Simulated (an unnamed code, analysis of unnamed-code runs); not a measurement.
# Migration in SrClF (P4/nmm): Cu_i hop between interstitial places, charge +1, part 3 of 3

How high is the barrier when Cu changes place in SrClF (P4/nmm)? The case: Cu_i hop between interstitial places, charge +1, in a cell of 48 host atoms with 1 Cu put in.

unnamed code; plane-wave PAW DFT, LDA; nudged elastic band between two relaxed defect structures at fixed charge in a uniform background.

So far, barrier forward (eV): step 4 (nudged elastic band, charge +1) 0.853.

**5. Single point at the top of the path, LDA**

A single point at the top of the band gives the levels near the gap and the populations there.

This step: plane-wave PAW DFT, LDA; single point of a defect supercell on a structure of the LDA path.

File qp1.top.probe/input.yaml:

```yaml
crystal:
  lattice:
    - [8.03625778, 0.0, 0.0]
    - [0.0, 8.03625778, 0.0]
    - [0.0, 0.0, 13.59642757]
  atoms:
    - { symbol: Sr, position: [-0.00983281, 0.26097768, 0.42328938] }
    - { symbol: Sr, position: [0.26188561, -0.01075493, 0.07661824] }
    - { symbol: Cl, position: [0.26758296, -0.01643924, 0.34081853] }
    - { symbol: Cl, position: [-0.01553463, 0.26666597, 0.15908544] }
[... 1 atom line left out ...]
    - { symbol: F, position: [-0.00135328, -0.00038671, -0.00330381] }
[... 4 atom lines left out ...]
    - { symbol: F, position: [0.25340987, 0.25061184, 0.50320777] }
    - { symbol: F, position: [0.00053521, -0.00226209, 0.50321004] }
[... 2 atom lines left out ...]
    - { symbol: Cl, position: [0.24255509, 0.48724292, 0.32216698] }
    - { symbol: Cl, position: [0.0094952, 0.76298145, 0.17773848] }
[... 10 atom lines left out ...]
    - { symbol: Cl, position: [0.76389881, 0.00858332, 0.32216826] }
    - { symbol: Cl, position: [0.48815594, 0.24164004, 0.17773919] }
[... 20 atom lines left out ...]
    - { symbol: Cu, position: [0.12604108, 0.12512816, 0.2499536] }
total_charge: 1
basis:
  ecutwfc: 420
  xc_grid: 2
hamiltonian:
  xc: lda
kpoints:
  mp_grid: { grid: [1, 1, 1] }
scf:
  occupations: { method: fixed }
  max_iter: 150
output:
  forces: true
  eigenvalues: true
  eigenstates: { localisation: true }
  populations: true
  write_density: true
  write_potential: true
  volumetric_format: npy
  elf: true
checkpoint:
  write: "../qp1.top.probe.run"
  compress: false
  write_wavefunctions: false
  write_every: 100000
```

Run with:

```bash
> dft run input.yaml --threads 4 --pin off --max-ram 7536MiB --backend cpu --events-out ev --progress --plain --runs-dir out
```

Numbers of over 12 decimals in the logs are rounded to 6 here.

Output:

```text
[...]
Warning: the atoms were moved onto the symmetric positions of the space group found under crystal.symmetry.tolerance 1.0e-5 (fractional; [...]
[...]
Crystal: 49 atoms, lattice volume = 878.077 Å³
Basis set: ecut = 420 eV, 17213 PW (Γ), exchange–correlation on 108×108×192 points (8 copies of the dense FFT grid, shifted against one another)
Bands: 250, of which v1, the nominal top of the filled ones, is band 201 counted from 1 (200 counted from 0)
Symmetry: 2 space group operations
[...]
k-points: 1
[...]
SCF iter   1: F=—  HF=-91191.334945 eV  |F-HF|=—  |Δ(HF+E_count)|=         —  Δρ=9.50e-3  dr2=7.15e-1  ethr=1.77e-3  ⟨swp⟩=5.0  Hψ=909  notcnv=0  defer=46
[...]
SCF iter  10: F=-91191.125243 eV  HF=-91191.125243 eV  |F-HF|=2.36e-8  |Δ(HF+E_count)|=   7.20e-8  Δρ=2.78e-6  dr2=4.76e-8  ethr=2.49e-11  ⟨swp⟩=27.0  Hψ=3024  notcnv=0
[...]
atom   3  Cl    -0.03169910     0.03174747    -0.00077969
  atom   4  Cl     0.03174747    -0.03169910     0.00077969
  [... 7 atoms left out ...]
  atom  12  F      0.00396400    -0.00663609     0.00913330
  [... 2 atoms left out ...]
  atom  15  Cl    -0.01166272    -0.01634256    -0.00240475
  atom  16  Cl     0.01170813     0.01624492     0.00241604
  [... 10 atoms left out ...]
  atom  27  Cl     0.01624492     0.01170813    -0.00241604
  atom  28  Cl    -0.01634256    -0.01166272     0.00240475
  [... 20 atoms left out ...]
  atom  49  Cu     0.00016323     0.00016323     0.00000000
  max |Σ_I F_I| component: 5.26e-7 eV/Å
--- Band table (eV) ---
[...]
--- Löwdin populations: 49 sites ---
  site symbol       q [e]
     0     Sr      8.3053
     1     Sr      8.3053
     2     Cl      7.4955
     3     Cl      7.4955
  [... 7 atoms left out ...]
    11      F      7.7644
  [... 2 atoms left out ...]
    14     Cl      7.6868
    15     Cl      7.6868
  [... 10 atoms left out ...]
    26     Cl      7.6868
    27     Cl      7.6868
  [... 20 atoms left out ...]
    48     Cu     18.5307
  spilling = 0.009020 (of n_electrons = 402.000000)
[key lines of the parts left out:]
SCF converged after 10 iterations
Free energy (F): -91191.125243 eV
Fermi energy:    5.802358 eV
```

Run time: 5.1 s. Hardware: 4 threads of Intel Xeon 6975P-C (Granite Rapids), shared host; peak memory 1 GiB; 18 s of CPU time.

Read from the output:

```
free energy : -91191.1252 eV
```

States next to the filling edge at the first k-point, on the run's own zero (eigenstates.tsv). The participation number counts the atoms that a state is spread over, of 49; bands count from 0.

```csv
spin,band,energy (eV),occupation,participation,largest share on,share
both,195,5.434,2.00,18.9,Cl9,0.09
both,196,5.505,2.00,9.2,Cl9,0.15
both,197,5.522,2.00,8.6,Cl21,0.16
both,198,5.543,2.00,2.2,Cu49,0.65
both,199,5.580,2.00,3.0,Cu49,0.52
both,200,5.802,2.00,3.0,Cu49,0.56
both,201,10.735,0.00,6.1,Cu49,0.35
both,202,10.798,0.00,27.0,Cu49,0.12
both,203,10.931,0.00,6.1,Cu49,0.34
both,204,11.543,0.00,27.9,Cu49,0.11
both,205,11.909,0.00,34.6,Cl39,0.07
```

Under LDA at the zone centre alone, the highest filled state is spread over 3 of 49 atoms, and the lowest empty one, 4.93 eV above it, is spread over 6 of 49 atoms.

Valence electrons by atom (Löwdin), nearest atoms first, with the excess over far atoms of the same element, which can also hold differences between inequivalent host sites (the log counts sites from 0):

```csv
atom,distance from the centre (Å),electrons,excess
Cu49,0.01,18.531,-
Cl4,2.02,7.496,-0.191
Cl3,2.03,7.496,-0.191
Sr1,2.81,8.305,-0.010
Sr2,2.82,8.305,-0.010
Cl27,3.20,7.687,0.000
Cl16,3.21,7.687,0.000
Cl15,3.21,7.687,0.000
```

ELF in the ac plane at fractional y = 0.125, through the centre, with atoms of Cu within 0.45 Å of it. It is the smooth field of the valence electrons, not physical close to the nuclei.

Ten even steps from '_' (0.02) to '@' (0.84), each cell a mean:
```
....____..::::______..::..____..--::______..
--..________________::::..______________..::
**==....--++==::__::++**==..__--++==::__::**
--..__==%%@@@@##::__::--..__==%%@@@@##::__::
____..++%%@@@@##--________..++%%@@@@%%==____
::..__..==****--____::::..__..++##**==..__..
%%**--__________..++%%%%##--____..____..==##
@@@@**..________--%%@@@@@@**..________--##@@
%%##--__::++==....++%%%%##--__--++==....++%%
::..____--****::____::::..____==**++::__..::
..________....__________________....________
--::____..--::..____----::____::--::______::
..______..::::______....______..::..______..
--..______________..----::______________..--
--..__..--==++--__::++##==..__==****==....::
____..::==####**::__..::..__==%%@@@@%%++..__
..::::::::--++==..________..++@@@@@@@@**..__
..--####--......__..----..__..++####++::__..
..::++++--....__--##%%%%##--____....____..::
++::..::....__..**@@@@@@@@**..________::++**
##++::____..____--##@@@@##--__::==--....++##
::..____..====..__..----::__..==##**::__..--
________..::::..______________..::..________
==::____......______::--::____..::::____..--
```
Columns run along a (8.0 Å), rows up along c (13.6 Å). Atoms in or near the plane, at fractional coordinates: Cu at (0.13, 0.25).

Electrostatic potential energy in the ac plane at fractional y = 0.125, through the centre, with atoms of Cu within 0.45 Å of it. With pseudopotentials it is smooth inside the atoms' cores, unlike the true potential.

Ten even steps from '0' (-2 eV) to '9' (12 eV), each cell a mean:
```
7789989988777899999987
2468999975324689999753
0257899874102578998741
4578766776445787667764
8898767898888887668988
9999999999999999999999
8999999999888999999998
5788777887657887677886
7886423578778864235787
9985201368999852014789
9987544689999975456899
8898878899999998788888
5689999988767899999865
2468999875213689998742
3568888864102578888753
6666766776545787557876
6200257888888997557898
2000027999999999889998
3000037998778999999997
6422467886446887777887
7776655777667864235777
9886422478999752013688
9987533478999874346799
9998766789999998778999
```
Columns run along a (8.0 Å; values clipped at the 3rd and 97th percentile), rows up along c (13.6 Å). Atoms in or near the plane, at fractional coordinates: Cu at (0.13, 0.25).

Valence density in the ac plane at fractional y = 0.125, through the centre, with atoms of Cu within 0.45 Å of it. It is the smooth field of the valence electrons, not physical close to the nuclei.

Ten steps, logarithmic in the rise over the least value, from '_' (0 e/Å³) to '@' (32 e/Å³), each cell a mean:
```
..____________________..____________________
..__________________......________________..
....________________......________________..
________........______________........______
________........______________........______
____________________________________________
..__________________....__________________..
....______________........______________....
....______....______......______....______..
________......________________......________
__________....__________________....________
__________..____________________..__________
..____________________..__________________..
..__________________......________________..
____________________......__________________
________......________________........______
__::====::....________________..::::..______
..**@@@@**::________________________________
..++%%%%++..________....____________________
....::::..________..::::..________________..
..________________........______..________..
__________....________________......________
__________....__________________....________
__________....__________________..__________
```
Columns run along a (8.0 Å), rows up along c (13.6 Å). Atoms in or near the plane, at fractional coordinates: Cu at (0.13, 0.25).

The distance between the highest filled and the lowest empty level goes from 4.02 eV at the start to 4.93 eV at the top.

**6. Results**

| Item | Value |
| --- | --- |
| barrier forward | 0.85 eV |
| barrier backward | 0.85 eV |
| end less start | 0.00 eV |
| hop length | 2.83 Å |
| band iterations, as the log counts them | 34 |

In words: The top of the band lies 0.85 eV above the start and 0.85 eV above the end, which are alike in energy and neighbours. With an assumed prefactor of 1e13 per second it gives one hop a second along this one path at about 330 K; whether such hops link up through the crystal wasn't checked. At the top Cu49 stands 2.03 Å from its nearest Cl, 0.20 Å closer than at the start. The order of the top as a saddle was not checked for all atoms, so a bent path could be lower. No image-charge correction is applied; it largely cancels along a path if the charge stays localised alike. What this leaves open: sampling at the zone centre alone can move energies of charged and open-shell states by tenths of an eV or more in cells of this size; periodic copies of the defect are only 8.0 Å apart.

[Logs are printed without paths, hosts, clocks, repeated set-up lines and the standing remarks that a program may print on its own settings, such as how far it seeks lower states.]

[Hosts, paths, dates, database ids (printed as entryN), source tags and the programs' standing remarks are cut or masked in the printed files.]
